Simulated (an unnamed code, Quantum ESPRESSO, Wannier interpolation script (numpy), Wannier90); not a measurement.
# Spin Hall response of Pb

Aim: the intrinsic spin Hall conductivity of Pb and its change with filling.

Main program and level: unnamed code; PBEsol, plane waves, spinors with spin–orbit coupling; Wannier interpolation.

**1. Set-up**

Symmetry: Fm-3m, No. 225, cubic system. Conventional cell: a = 4.950 Å, b = 4.950 Å, c = 4.950 Å, α = 90.00°, β = 90.00°, γ = 90.00°. Pb has 12 Pb at 3.50 Å nearest.

The cell is taken from the Crystallography Open Database. 

**2. Self-consistent run**

A spin Hall current needs spin–orbit coupling here, so the states are spinors from the start. The run fixes the density and the energy scale for the windows of the Wannier step. A path through the zone is solved too, as a test for the model.

input.yaml

```yaml
crystal:
  lattice:
    - [0.0, 2.47502, 2.47502]
    - [2.47502, 0.0, 2.47502]
    - [2.47502, 2.47502, 0.0]
  atoms:
    - { symbol: Pb, position: [0.0, 0.0, 0.0] }
kpoints:
  mp_grid: { grid: [7, 7, 7] }
  band_path:
    path:
      - [0.0, 0.0, 0.0]
      - [0.5, 0.0, 0.5]
      - [0.625, 0.25, 0.625]
      - [0.375, 0.375, 0.75]
      - [0.0, 0.0, 0.0]
      - [0.5, 0.5, 0.5]
    npoints: 15
scf:
  occupations: { method: fermi_dirac, width: 0.05 }
  n_extra_bands: 6
  max_iter: 120
  lower_state_search: "off"
hamiltonian:
  xc: pbesol
  pseudopotentials: { kind: paw_fr, paw: { folder: soft_1 }, xc_functional: pbe }
magnetization:
  noncollinear: true
  spin_orbit: true
output:
  write_bands: true
  eigenvalues: true
checkpoint:
  write: ck
```

Run with:

```
$ dft run input.yaml --threads 4 --pin off --max-ram 9216MiB --backend cpu --events-out ev --progress --plain --runs-dir out
```

Numbers of over 12 decimals in the logs are rounded to 6 here.

The program printed:

```text
scf.n_extra_bands = 6 over 14 filled bands (N_el = 14.0): the run solves 20 bands
Engine: dft, aarch64-unknown-linux-gnu
Pseudopotentials: kind: paw_fr
Pseudopotential: Pb, paw, valence charge 14, recommended cutoff 420 eV (normal), soft_1/Pb.paw
Functional definition: PBEsol
  exchange = pbesol_x
  correlation = pbesol_c
non-collinear run that drives no moment, with spin-orbit: no starting moment large enough to seed its density (crystal.atoms[].spin), no starting occupations that ask for one, no magnetisation constraint and no magnetic field, so the semilocal B_xc is pinned to zero
Crystal: 1 atoms, lattice volume = 30.323 Å³
Basis set: ecut = 420 eV, 609 PW (Γ)
Bands: 20, of which v1, the nominal top of the filled ones, is band 14 counted from 1 (13 counted from 0)
Symmetry: 48 space group operations + 48 with time reversal
Magnetic group: BNS 225.117 (UNI 1619), of the structure as read, at distance tolerance 3.1e-5 Å
k-points: 20 of 343
Projection manifold: j_resolved (fully-relativistic pseudo-atomic orbitals)
Non-local potential: Pb, projectors of the file, resolved by j, l = 0: 2, l = 1: 4, l = 2: 4, l = 3: 2
PAW form: soft (Blöchl's): semilocal exchange-correlation on the pseudo side does not see the compensation charge
PAW frozen core: Pb, regenerated for the run's functional, and the local potential with it (the file was generated under x = pbe(κ = 0.804, μ = 0.219515), c = pbe(β = 0.066725))
PAW one-centre angular grid: Pb, 590 points (default); XC on 64 Gauss nodes
Initial density: superposition of atomic densities (chi_scale 0.1, normalization cell)
Initial wavefunctions: pseudopotential atomic-orbital guess
Functional: x = pbesol(κ = 0.804, μ = 0.123457), c = pbesol(β = 0.046)
SCF iter   1: F=—  HF=-11795.043911 eV  |F-HF|=—  |Δ(HF+E_count)|=         —  Δρ=5.60e-3  dr2=1.41e-2  dr2_m=0.00e0 (ungated)  ethr=3.10e-3  |M|=0.00e0 ∫|m|=0.00e0 μB  |m|>n=0.0e0 m-floor=0.0e0 τ_xc=0.0e0  β_m=0.30  ⟨swp⟩=12.4  Hψ=1621  notcnv=0
preconditioner: auto → none  [insulator: Δε(μ)=0.450 eV  Ē_g=18.133 eV  σ=0.050 eV  W_gap=0.88  n_scr=8 (ndim 8)  ℏωp=25.2 eV  f_vac=0.000  D(μ)=0.31/eV (n_scr^D=0)  ε∞_Penn≈2.9]
SCF iter   2: F=—  HF=-11795.038371 eV  |F-HF|=—  |Δ(HF+E_count)|=   5.54e-3  Δρ=3.56e-3  dr2=5.70e-3  dr2_m=0.00e0 (ungated)  ethr=1.01e-4  |M|=0.00e0 ∫|m|=0.00e0 μB  |m|>n=0.0e0 m-floor=0.0e0 τ_xc=0.0e0  β_m=0.55  ⟨swp⟩=3.0  Hψ=428  notcnv=0  defer=28
SCF iter   3: F=—  HF=-11795.036823 eV  |F-HF|=—  |Δ(HF+E_count)|=   1.55e-3  Δρ=1.65e-3  dr2=7.70e-4  dr2_m=0.00e0 (ungated)  ethr=4.07e-5  |M|=0.00e0 ∫|m|=0.00e0 μB  |m|>n=0.0e0 m-floor=0.0e0 τ_xc=0.0e0  β_m=0.78  ⟨swp⟩=3.0  Hψ=406  notcnv=0  defer=28
SCF iter   4: F=—  HF=-11795.036685 eV  |F-HF|=—  |Δ(HF+E_count)|=   1.37e-4  Δρ=1.12e-3  dr2=4.57e-4  dr2_m=0.00e0 (ungated)  ethr=5.50e-6  |M|=0.00e0 ∫|m|=0.00e0 μB  |m|>n=0.0e0 m-floor=0.0e0 τ_xc=0.0e0  β_m=0.65  ⟨swp⟩=2.0  Hψ=392  notcnv=0  defer=32
SCF iter   5: F=—  HF=-11795.036517 eV  |F-HF|=—  |Δ(HF+E_count)|=   1.68e-4  Δρ=5.77e-4  dr2=1.23e-4  dr2_m=0.00e0 (ungated)  ethr=3.27e-6  |M|=0.00e0 ∫|m|=0.00e0 μB  |m|>n=0.0e0 m-floor=0.0e0 τ_xc=0.0e0  β_m=0.82  ⟨swp⟩=2.0  Hψ=313  notcnv=0  defer=32
SCF iter   6: F=—  HF=-11795.036459 eV  |F-HF|=—  |Δ(HF+E_count)|=   5.83e-5  Δρ=1.53e-4  dr2=8.50e-6  dr2_m=0.00e0 (ungated)  ethr=8.80e-7  |M|=0.00e0 ∫|m|=0.00e0 μB  |m|>n=0.0e0 m-floor=0.0e0 τ_xc=0.0e0  β_m=0.47  ⟨swp⟩=2.1  Hψ=315  notcnv=0  defer=32
SCF iter   7: F=—  HF=-11795.036457 eV  |F-HF|=—  |Δ(HF+E_count)|=   2.25e-6  Δρ=1.93e-5  dr2=1.13e-7  dr2_m=0.00e0 (ungated)  ethr=6.07e-8  |M|=0.00e0 ∫|m|=0.00e0 μB  |m|>n=0.0e0 m-floor=0.0e0 τ_xc=0.0e0  β_m=0.74  ⟨swp⟩=2.0  Hψ=329  notcnv=0  defer=32
SCF iter   8: F=-11795.036457 eV  HF=-11795.036457 eV  |F-HF|=1.26e-10  |Δ(HF+E_count)|=   5.86e-8  Δρ=9.48e-7  dr2=1.99e-10  dr2_m=0.00e0 (ungated)  ethr=7.14e-10  |M|=0.00e0 ∫|m|=0.00e0 μB  |m|>n=0.0e0 m-floor=0.0e0 τ_xc=0.0e0  ⟨swp⟩=7.8  Hψ=888  notcnv=0
SCF 1 converged in 8 iterations: F = -11795.036457 eV  dr2 = 1.99e-10
  greatest PAW one-centre occupation: 0.977 electrons in one spin orbital (limit 2), on the Pb atom at site 0 (counted from 0), in its partial waves of l = 2
NSCF: frozen V_eff on 76 k-points
SCF converged after 8 iterations
Magnetization: |M| = 0.0000 μB,  M = (+0.0000, +0.0000, +0.0000) μB
Absolute magnetization: 0.0000 μB (∫|m|)
  site 0: m = (+0.0000, +0.0000, +0.0000) μB, |m| = 0.0000 μB  (R = 1.44 Å)
Free energy (F): -11795.036457 eV
Harris-Foulkes:  -11795.036457 eV  (|F-HF|=1.26e-10)
Internal energy: -11795.033626 eV  (E = F + TS)
E sigma→0 (E₀):  -11795.035041 eV
Entropy (-TS):   -0.002831 eV (-2.831 meV/atom)
Fermi energy:    10.796811 eV
--- Per-component energies (eV) ---
  E_band       = -34.550715
  E_kinetic    = 295.423812
  E_local      = -979.741501  (includes V_loc(G=0)·N_el)
  E_nonlocal   = 305.456824
  E_hartree    = 375.894429
  E_xc         = -205.176190
  E_vxc        = -139.327992  (∫ρ·V_xc dr)
  E_paw        = -10279.905651  (= ΣΔE_a)
  E_vpaw       = -268.151210  (= ΣTr[D̂ρ^β])
  E_aug_tail   = -0.000007  (compensation charges beyond the density's cutoff)
  E_ewald      = -1307.059754
  E_core_change = 0.074412  (= ΣΔE_core)
  E_smearing   = -0.002831  (= −TS)
  E_closure    = -0.000000  (closes the sum)
  Σ components = -11795.036457   (vs F -11795.036457, Δ=0.00e0)
--- Band table (eV; the first three rows and the last of 20) ---
  k-point 0: bands = [... 10 lower, -0.7282, -0.7282, 15.9918, 15.9918, 19.3199, 19.3199, 19.3199, 19.3199, ... 2 higher]
  k-point 1: bands = [... 10 lower, -0.3356, -0.3356, 14.3428, 14.3428, 17.2322, 17.2322, 18.8151, 18.8151, ... 2 higher]
  k-point 2: bands = [... 10 lower, 0.8300, 0.8300, 10.5031, 10.5031, 16.1028, 16.1028, 17.9879, 17.9879, ... 2 higher]
  k-point 19: bands = [... 10 lower, 4.2644, 4.2644, 8.7044, 8.7044, 9.8196, 9.8196, 12.4552, 12.4552, ... 2 higher]
```

Run time: 2.3 s. Hardware: 4 threads of Arm Neoverse V1, shared host; peak memory 0.33 GiB; 6.7 s of CPU time.

The column dr2 measures how far the density is from self-consistency, as an energy; F and HF (Harris–Foulkes) agree once it is small.

Read from the output:

- Fermi energy: 10.80 eV

The run, held to time reversal, converged; its Fermi energy lies at 10.80 eV on this program's zero.

**3. The Wannier set**

The dense sums are done on a tight-binding model made from this coarse mesh. The frozen window covers the Fermi energy, where the model has to be best; the outer window reaches high to give the trial orbitals states to project on.

Trial orbitals: Pb 6s and Pb 6p (8 spinor functions). The windows are counted from the Fermi energy of the run before: outer to 13.5 eV above it, frozen to 1.2 eV.

input.yaml, the sections that differ from step 2:

```yaml
kpoints:
  mp_grid: { grid: [7, 7, 7] }
checkpoint:
  read: ck
output:
  wannier:
    kmesh: [5, 5, 5]
    projections: [{ species: Pb, l: s, shell: 6 }, { species: Pb, l: p, shell: 6 }]
    seedname: w
    disentanglement: { window: [-0.88, 24.32], frozen_window: [-0.88, 12.02] }
# crystal, scf, hamiltonian, magnetization: as in step 2
```

The program printed:

```text
[...]
Crystal: 1 atoms, lattice volume = 30.323 Å³
Basis set: ecut = 420 eV, 609 PW (Γ)
Bands: 20, of which v1, the nominal top of the filled ones, is band 14 counted from 1 (13 counted from 0)
Symmetry: 48 space group operations + 48 with time reversal
[...]
k-points: 20 of 343
Projection manifold: j_resolved (fully-relativistic pseudo-atomic orbitals)
[...]
Stability of the state it starts from, as read at its close in the noncollinear treatment: not read negative (Ritz values of 1 − χ₀K, real part plus size of imaginary part, from 0.93 to 1.0, by its mixing steps under the symmetry group of the SCF that read it)
[...]
iter 1 solved again at ethr=1.79e-6 eV; its pass at ethr=3.10e-3 eV (dr2=2.50e-4 eV) is discarded
SCF iter   1: F=—  HF=-11795.036461 eV  |F-HF|=—  |Δ(HF+E_count)|=         —  Δρ=3.47e-6  dr2=1.81e-9  dr2_m=0.00e0 (ungated)  ethr=1.79e-6  |M|=0.00e0 ∫|m|=0.00e0 μB  |m|>n=0.0e0 m-floor=0.0e0 τ_xc=0.0e0  β_m=0.30  ⟨swp⟩=2.9  Hψ=2106  notcnv=0
eigensolver tolerance schedule: the retry pair's looser diagonalisation over-reported the residual by 138182.81 of it (diagonalisation noise at an unbounded share of the residual, at the tolerance the schedule requests for it); recorded, not acted on — ethr = c·dr2/N_el stays at c = 1.0e-1
[...]
SCF iter   2: F=—  HF=-11795.036457 eV  |F-HF|=—  |Δ(HF+E_count)|=   4.33e-6  Δρ=9.30e-7  dr2=1.48e-10  dr2_m=0.00e0 (ungated)  ethr=1.29e-11  |M|=0.00e0 ∫|m|=0.00e0 μB  |m|>n=0.0e0 m-floor=0.0e0 τ_xc=0.0e0  β_m=0.27  ⟨swp⟩=8.4  Hψ=1106  notcnv=0
SCF iter   3: F=-11795.036457 eV  HF=-11795.036457 eV  |F-HF|=4.00e-11  |Δ(HF+E_count)|=  2.36e-11  Δρ=6.60e-7  dr2=7.26e-11  dr2_m=0.00e0 (ungated)  ethr=1.06e-12  |M|=0.00e0 ∫|m|=0.00e0 μB  |m|>n=0.0e0 m-floor=0.0e0 τ_xc=0.0e0  ⟨swp⟩=1.1  Hψ=517  notcnv=0
SCF 1 converged in 3 iterations: F = -11795.036457 eV  dr2 = 7.26e-11
[...]
NSCF: frozen V_eff on 12 k-points
WARN: eigensolver did not converge in 5 slots of this pass, the one above among them; of largest residual over every band (k=2): 2 band(s) unlocked (lowest unlocked band 18, counted from 0; max residual 1.53e-4 eV among the unlocked bands, 1.53e-4 eV over every band); of lowest unlocked band (k=0): band 18
the Wannier pass solved 12 of the 125 points of its mesh, and has the states at the others by symmetry: states obtained by the crystal's operations at points that were solved too leave a residual of 2.10e-13 eV (read by the count's bands and the next), within 4.76e-6 eV
[...]
SCF converged after 3 iterations
Magnetization: |M| = 0.0000 μB,  M = (+0.0000, +0.0000, +0.0000) μB
Absolute magnetization: 0.0000 μB (∫|m|)
  site 0: m = (+0.0000, +0.0000, +0.0000) μB, |m| = 0.0000 μB  (R = 1.44 Å)
Free energy (F): -11795.036457 eV
[...]
Internal energy: -11795.033626 eV  (E = F + TS)
E sigma→0 (E₀):  -11795.035041 eV
Entropy (-TS):   -0.002831 eV (-2.831 meV/atom)
Fermi energy:    10.796809 eV
[...]
--- Band table (eV; the first three rows and the last of 20) ---
  k-point 0: bands = [... 10 lower, -0.7282, -0.7282, 15.9918, 15.9918, 19.3199, 19.3199, 19.3199, 19.3199, ... 2 higher]
  k-point 1: bands = [... 10 lower, -0.3356, -0.3356, 14.3428, 14.3428, 17.2322, 17.2322, 18.8150, 18.8150, ... 2 higher]
  k-point 2: bands = [... 10 lower, 0.8300, 0.8300, 10.5031, 10.5031, 16.1028, 16.1028, 17.9879, 17.9879, ... 2 higher]
  k-point 19: bands = [... 10 lower, 4.2644, 4.2644, 8.7044, 8.7044, 9.8196, 9.8196, 12.4552, 12.4552, ... 2 higher]
```

The job ended after 3.4 s (4 threads; peak memory 0.37 GiB; 9.8 s of CPU time).

The run warns that some states missed the solver's threshold; the test on the path below shows whether that reached the model.

The run wrote the overlaps, projections and energies for the next step.

**4. Berry-phase sums**

Now the model is summed over the zone. Several meshes show the convergence; the finer ones use the symmetry of the state to skip equivalent points.

A script picks the subspace from the projections, lowers the spread by a short descent, and takes spin and orbital operators from the orthonormalised projections. Pairs of states closer than 0.02 eV are damped in the spin and orbital sums (the key broadening serves the optics alone). Meshes are rounded to multiples of the Wannier mesh, and the results are averaged over the point group, which imposes its zeros and equalities. The tops of the windows are set anew from the energies on the Wannier mesh. 

berry.in

```
seed = w
model = projections
fermi_energy = 10.79681
temperature = 100
threads = 4
electrons = 4
meshes = 35 35 35  75 75 75  110 110 110
reduce_mesh = true
outer_window = -0.88 23.73
frozen_window = -0.88 12.53
subspace_iterations = 15
spread_steps = 150
start = atomic
broadening = 0.2
bands_file = bands.tsv
path = 0 0 0  0.5 0 0.5  0.625 0.25 0.625  0.375 0.375 0.75  0 0 0  0.5 0.5 0.5
check_window = 1.5
```

Run with:

```
$ python berry.py berry.in
```

The program printed:

```text
Wannier interpolation of Berry-phase quantities

 bands 28, functions 8, k-points 125 (5 5 5), neighbours 8
 states in the outer window: 12 to 16; frozen: 2 to 6
 subspace: Omega_I = 13.2423 A^2 after 14 iterations; least singular value of the projections 4.20e-01; spread descent 12 steps; share on the trial orbitals 0.9966
 total spread 19.3770 A^2
   n      centre (A)                     spread (A^2)
   1    0.0000    0.0000    0.0000     1.6048
   2    0.0000    0.0000    0.0000     1.6048
   3    0.0000    0.0000    0.0000     2.6945
   4    0.0000    0.0000    0.0000     2.6945
   5    0.0000    0.0000    0.0000     2.6946
   6    0.0000    0.0000    0.0000     2.6946
[...]
sums are averaged over 96 operations of the point group (48 with time reversal)
 Fermi level of the model for 4 electrons at 100 K: 10.8151 eV (+18 meV from the typed one)

 bands on the path within 1.5 eV of the Fermi level: miss against the run's own, r.m.s. 171.3 meV, largest 306 meV (178 levels)
 model ready after 1 s

 anomalous Hall conductivity at the Fermi level (S/cm)
   mesh            T = 0: yz          zx          xy    |  T: yz          zx          xy       seconds   points summed
   35   35   35          0.0         0.0         0.0  |         0.0         0.0         0.0       1.4     42875
   75   75   75          0.0         0.0         0.0  |         0.0         0.0         0.0       0.6     15000
  110  110  110          0.0         0.0         0.0  |         0.0         0.0         0.0       1.3     41000
 mesh 35 35 35: spin Hall z:xy x:yz y:zx      35.2      35.2      35.2; orbital    1585.9    1585.9    1585.9; Nernst   0.000   0.000   0.000
 mesh 75 75 75: spin Hall z:xy x:yz y:zx      35.2      35.2      35.2; orbital    1585.1    1585.1    1585.1; Nernst   0.000   0.000   0.000
 mesh 110 110 110: spin Hall z:xy x:yz y:zx      35.0      35.0      35.0; orbital    1585.7    1585.7    1585.7; Nernst   0.000   0.000   0.000
 largest part removed by the averaging on the shifted mesh 35 35 35 (noise of model and mesh): ahc 0, shc 0, ohc 2

 at the Fermi level, T = 100 K: states below 4.000, density of states 0.518 /eV a cell
[...]
plasma energies xx yy zz (eV):    9.360    9.360    9.360
[...]
spin Hall conductivity ((hbar/e) S/cm); rows current, columns field
   x         0.0        0.0        0.0
             0.0        0.0       35.0
             0.0      -35.0        0.0
   y         0.0        0.0      -35.0
             0.0        0.0        0.0
            35.0        0.0        0.0
   z         0.0       35.0        0.0
           -35.0        0.0        0.0
             0.0        0.0        0.0
 orbital (atom-centred) Hall conductivity ((hbar/e) S/cm); rows current, columns field
   x         0.0        0.0        0.0
             0.0        0.0     1585.7
             0.0    -1585.7        0.0
   y         0.0        0.0    -1585.7
             0.0        0.0        0.0
          1585.7        0.0        0.0
   z         0.0     1585.7        0.0
         -1585.7        0.0        0.0
             0.0        0.0        0.0
[...]
done after 4 s
```

Wall time 4.7 s (4 threads); peak memory 0.12 GiB; 14 s of CPU time.

The model misses the run's bands near the Fermi energy by more than 50 meV r.m.s. or 400 meV, so its sums are not taken as properties.

Read from the output:

- least singular value of the projections: 0.4202
- miss along the path near the Fermi energy, r.m.s.: 0.1713 eV
- miss along the path near the Fermi energy, largest: 0.3064 eV

(Part 1 of 2 ends here.)

[Logs and program files are shortened in this print: banners, set-up blocks, solver, clock and traceback lines can be left out without a mark of their own.]

[Logs are printed without paths, hosts, clocks, repeated set-up lines and the standing remarks that a program may print on its own settings, such as how far it seeks lower states.]

[Hosts, paths, dates, database ids (printed as entryN), source tags and the programs' standing remarks are cut or masked in the printed files.]

[Where a cell is said to come from a database of computed structures, the database is the Materials Project.]

[Lattice constants of own cells that a recipe calls measured were typed without a cited source.]

[This study's Quantum ESPRESSO runs used version 7.5.]
